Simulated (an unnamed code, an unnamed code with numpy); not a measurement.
# BaC2: photoexcited carriers and the lattice, part 2 of 2

What does a dense electron–hole plasma do to the lattice of BaC2? The cell was relaxed beforehand at this level; its volume lies 7.0 % under that of the starting entry.

unnamed code; DFT PBEsol, scalar-relativistic, plane waves, PAW.

So far. Step 3 (Ground state, excited electrons 0 e/cell): At this level the gap is 1.22 eV on the k-mesh of the self-consistent run, which can miss the band edges. The relaxed cell has a = 5.083, c = 7.362 Å (conventional setting).

**6. Phonons, excited electrons 0.03 e/cell**

input.yaml

```yaml
crystal:
  lattice:
    - [2.5416956309, 1.4674486567, 2.4538814771]
    - [-2.5416956309, 1.4674486567, 2.4538814771]
    - [0.0, -2.9348973134, 2.4538814771]
  atoms:
    - { symbol: Ba, position: [1.0, 0.0, 0.0] }
    - { symbol: C, position: [0.585928466, 0.585928466, 0.585928466] }
    - { symbol: C, position: [0.414071534, 0.414071534, 0.414071534] }
kpoints:
  mp_grid: { grid: [9, 9, 9] }
hamiltonian:
  xc: pbesol
scf:
  occupations: { method: fermi_dirac, width: 0.05, conduction_electrons: 0.03 }
  n_extra_bands: 9
output:
  eigenvalues: true
phonons:
  method: fd
  supercell: [1, 1, 1]
```

Launch:

```sh
$ dft run input.yaml --threads 4 --pin off --max-ram 8192MiB --backend cpu --events-out ev --progress --plain --runs-dir out
```

Numbers of over 12 decimals in the logs are rounded to 6 here.

Log:

```text
[...]
Crystal: 3 atoms, lattice volume = 54.915 Å³
Basis set: ecut = 420 eV, 1083 PW (Γ), exchange–correlation on 54×54×54 points (8 copies of the dense FFT grid, shifted against one another)
Bands: 19, of which v1, the nominal top of the filled ones, is band 9 counted from 1 (8 counted from 0)
Symmetry: 12 space group operations
k-points: 85 of 729
[...]
k-point 84: bands = [... 5 lower, 2.6038, 4.4029, 4.4859, 7.5371, 13.5279, 14.0323, 14.7090, 15.0997, ... 6 higher]
[...]
ASR residual: 2.105e-4 → 0.000e0 eV/Å²; symmetrization residual: 8.257e-5 eV/Å²
  largest component of a force at the reference: 6.0e-2 eV/Å
  ASR residual per site (eV/Å²): 2.10e-4 2.94e-6 2.94e-6
  Γ frequencies (cm⁻¹): 0.00 0.00 0.00 166.49 175.13 175.13 289.50 289.50 1821.96
[...]
[key lines of the parts left out:]
SCF converged after 9 iterations
Free energy (F): -6355.401448 eV
Fermi energy:    8.303392 (holes 7.497774, electrons 9.109010) eV
```

It took 11 s on 4 threads of Arm Neoverse V2, shared host; peak memory 0.55 GiB.

**7. Self-consistent run, excited carriers**

input.yaml, the sections that differ from step 6:

```yaml
scf:
  occupations: { method: fermi_dirac, width: 0.05, conduction_electrons: 0.12 }
  n_extra_bands: 9
output:
  forces: true
  stress: true
  eigenvalues: true
  populations: true
# crystal, kpoints, hamiltonian: as in step 6
# phonons: removed
```

Log:

```text
[...]
Crystal: 3 atoms, lattice volume = 54.915 Å³
Basis set: ecut = 420 eV, 1083 PW (Γ), exchange–correlation on 54×54×54 points (8 copies of the dense FFT grid, shifted against one another)
Bands: 19, of which v1, the nominal top of the filled ones, is band 9 counted from 1 (8 counted from 0)
Symmetry: 12 space group operations
[...]
k-points: 85 of 729
[...]
k-point 2: bands = [... 5 lower, 4.0401, 5.5930, 6.3863, 6.6363, 9.2144, 10.3369, 12.4645, 13.3538, ... 6 higher]
  k-point 84: bands = [... 5 lower, 2.5298, 4.3518, 4.4341, 7.4317, 13.4810, 13.9745, 14.6955, 15.0823, ... 6 higher]
--- Löwdin populations: 3 sites ---
  site symbol       q [e]
     0     Ba      8.2905
     1      C      4.6870
     2      C      4.6870
  spilling = 0.018634 (of n_electrons = 18.000000)
[key lines of the parts left out:]
SCF converged after 7 iterations
Free energy (F): -6355.227269 eV
Fermi energy:    8.338720 (holes 7.222812, electrons 9.454627) eV
P = ⅓ Tr σ = -0.4726 GPa (-4.726 kbar)
```

It took 1.6 s on 4 threads; peak memory 0.36 GiB; 5.9 s of CPU time.

Forces of up to 0.26 eV/Å remain, so this geometry is not at rest at this level.

**8. Phonons, excited electrons 0.12 e/cell**

input.yaml: that of step 7 with these lines changed.

```diff
@@ -17,5 +17,5 @@
 output:
-  forces: true
-  stress: true
   eigenvalues: true
-  populations: true
+phonons:
+  method: fd
+  supercell: [1, 1, 1]
```

Log:

```text
[...]
Crystal: 3 atoms, lattice volume = 54.915 Å³
Basis set: ecut = 420 eV, 1083 PW (Γ), exchange–correlation on 54×54×54 points (8 copies of the dense FFT grid, shifted against one another)
Bands: 19, of which v1, the nominal top of the filled ones, is band 9 counted from 1 (8 counted from 0)
Symmetry: 12 space group operations
k-points: 85 of 729
[...]
k-point 84: bands = [... 5 lower, 2.5298, 4.3518, 4.4341, 7.4317, 13.4810, 13.9744, 14.6955, 15.0823, ... 6 higher]
[...]
ASR residual: 1.608e-4 → 0.000e0 eV/Å²; symmetrization residual: 7.041e-5 eV/Å²
  largest component of a force at the reference: 2.6e-1 eV/Å
  ASR residual per site (eV/Å²): 1.61e-4 1.30e-5 1.30e-5
  Γ frequencies (cm⁻¹): 0.00 0.00 0.00 168.74 190.09 190.09 269.01 269.01 1816.39
[...]
[key lines of the parts left out:]
SCF converged after 9 iterations
Free energy (F): -6355.227269 eV
Fermi energy:    8.338703 (holes 7.222790, electrons 9.454616) eV
```

It took 11 s on 4 threads; peak memory 0.54 GiB; 43 s of CPU time.

**9. Self-consistent run, excited carriers**

input.yaml, the sections that differ from step 8:

```yaml
scf:
  occupations: { method: fermi_dirac, width: 0.05, conduction_electrons: 0.3 }
  n_extra_bands: 9
output:
  forces: true
  stress: true
  eigenvalues: true
  populations: true
# crystal, kpoints, hamiltonian: as in step 8
# phonons: removed
```

Log:

```text
[...]
Crystal: 3 atoms, lattice volume = 54.915 Å³
Basis set: ecut = 420 eV, 1083 PW (Γ), exchange–correlation on 54×54×54 points (8 copies of the dense FFT grid, shifted against one another)
Bands: 19, of which v1, the nominal top of the filled ones, is band 9 counted from 1 (8 counted from 0)
Symmetry: 12 space group operations
[...]
k-points: 85 of 729
[...]
k-point 2: bands = [... 5 lower, 3.8884, 5.4354, 6.2470, 6.4752, 9.1885, 10.2884, 12.4289, 13.3355, ... 6 higher]
  k-point 84: bands = [... 5 lower, 2.3913, 4.2452, 4.3262, 7.2334, 13.3868, 13.8582, 14.6715, 15.0488, ... 6 higher]
--- Löwdin populations: 3 sites ---
  site symbol       q [e]
     0     Ba      8.2781
     1      C      4.6590
     2      C      4.6590
  spilling = 0.022436 (of n_electrons = 18.000000)
[key lines of the parts left out:]
SCF converged after 7 iterations
Free energy (F): -6354.755225 eV
Fermi energy:    8.349316 (holes 6.831634, electrons 9.866999) eV
P = ⅓ Tr σ = -0.6277 GPa (-6.277 kbar)
```

Run time: 1.7 s. Hardware: 4 threads; peak memory 0.36 GiB; 5.9 s of CPU time.

**10. Phonons, excited electrons 0.3 e/cell**

input.yaml: that of step 9 with these lines changed.

```diff
@@ -17,5 +17,5 @@
 output:
-  forces: true
-  stress: true
   eigenvalues: true
-  populations: true
+phonons:
+  method: fd
+  supercell: [1, 1, 1]
```

Log:

```text
[...]
Crystal: 3 atoms, lattice volume = 54.915 Å³
Basis set: ecut = 420 eV, 1083 PW (Γ), exchange–correlation on 54×54×54 points (8 copies of the dense FFT grid, shifted against one another)
Bands: 19, of which v1, the nominal top of the filled ones, is band 9 counted from 1 (8 counted from 0)
Symmetry: 12 space group operations
k-points: 85 of 729
[...]
k-point 84: bands = [... 5 lower, 2.3913, 4.2452, 4.3261, 7.2334, 13.3868, 13.8582, 14.6715, 15.0488, ... 6 higher]
[...]
ASR residual: 1.186e-4 → 0.000e0 eV/Å²; symmetrization residual: 5.636e-5 eV/Å²
  largest component of a force at the reference: 7.8e-1 eV/Å
  ASR residual per site (eV/Å²): 1.19e-4 5.55e-5 5.55e-5
  Γ frequencies (cm⁻¹): 0.00 0.00 0.00 159.88 210.13 210.13 235.95 235.95 1802.63
[...]
[key lines of the parts left out:]
SCF converged after 9 iterations
Free energy (F): -6354.755225 eV
Fermi energy:    8.349294 (holes 6.831602, electrons 9.866985) eV
```

Elapsed: 11 s, on 4 threads; peak memory 0.55 GiB.

**11. The series**

This step: DFT PBEsol, scalar-relativistic, plane waves, PAW (unnamed code with numpy post-processing).

At the cell of the ground state; adiabatic phonons, no LO-TO term. Series, by row:

```csv
x electrons a cell held in the conduction bands (e/cell),carriers (cm^-3),pressure change (GPa),gap between the band sets (eV),Fermi level - valence top (eV),largest force component (eV/Å),highest Γ mode (cm⁻¹),lowest optical Γ mode (cm⁻¹),lowest mode off Γ (cm⁻¹)
0,0,0,1.216,-,2.00e-4,1824,164.3,-
0.03,5.46e20,-0.165,1.247,-,0.0604,1822,166.5,-
0.12,2.19e21,-0.471,1.337,-,0.2592,1816,168.7,-
0.3,5.46e21,-0.627,1.507,-,0.7804,1803,159.9,-
```

The frequency by x electrons a cell held in the conduction bands:

```csv
x electrons a cell held in the conduction bands (e/cell),highest Γ mode (cm⁻¹),lowest optical Γ mode (cm⁻¹)
0.000,1824,164
0.030,1822,166
0.120,1816,169
0.300,1803,160
```

**12. Results**

| Property | Result |
| --- | --- |
| x electrons a cell held in the conduction bands (e/cell), first and last | 0 and 0.3 |
| carriers (cm^-3), first and last | 0 and 5.46e21 |
| pressure change (GPa), first and last | 0 and -0.627 |
| gap between the band sets (eV), first and last | 1.216 and 1.507 |
| largest force component (eV/Å), first and last | 2.00e-4 and 0.7804 |
| highest Γ mode (cm⁻¹), first and last | 1824 and 1803 |
| lowest optical Γ mode (cm⁻¹), first and last | 164.3 and 159.9 |

**Reading.** With 0.3 excited electrons a cell the highest zone-centre frequency falls by 1.2 %. The highest zone-centre frequency goes from 1824 to 1803 cm⁻¹ at the last point. At the last point the carriers lower the mean pressure on the clamped cell by 0.6 GPa. Frequencies are ranked by size, not followed by pattern, so where modes cross a single mode can soften far more than these figures show. In the members of the series only the zone centre was solved for the phonons. The ions stay at their ground-state places. The gap column is the Kohn–Sham value and leaves out the change in screened exchange among the carriers. Electrons and holes keep separate Fermi levels, as after a light pulse and before recombination. Spin–orbit coupling is left out, which can shift and split bands of the heavier elements.

[Launcher and loader lines and one remark on files are left out of these logs.]

[Logs are printed without paths, hosts, clocks, repeated set-up lines and the standing remarks that a program may print on its own settings, such as how far it seeks lower states.]

[Hosts, paths, dates, database ids (printed as entryN), source tags and the programs' standing remarks are cut or masked in the printed files.]
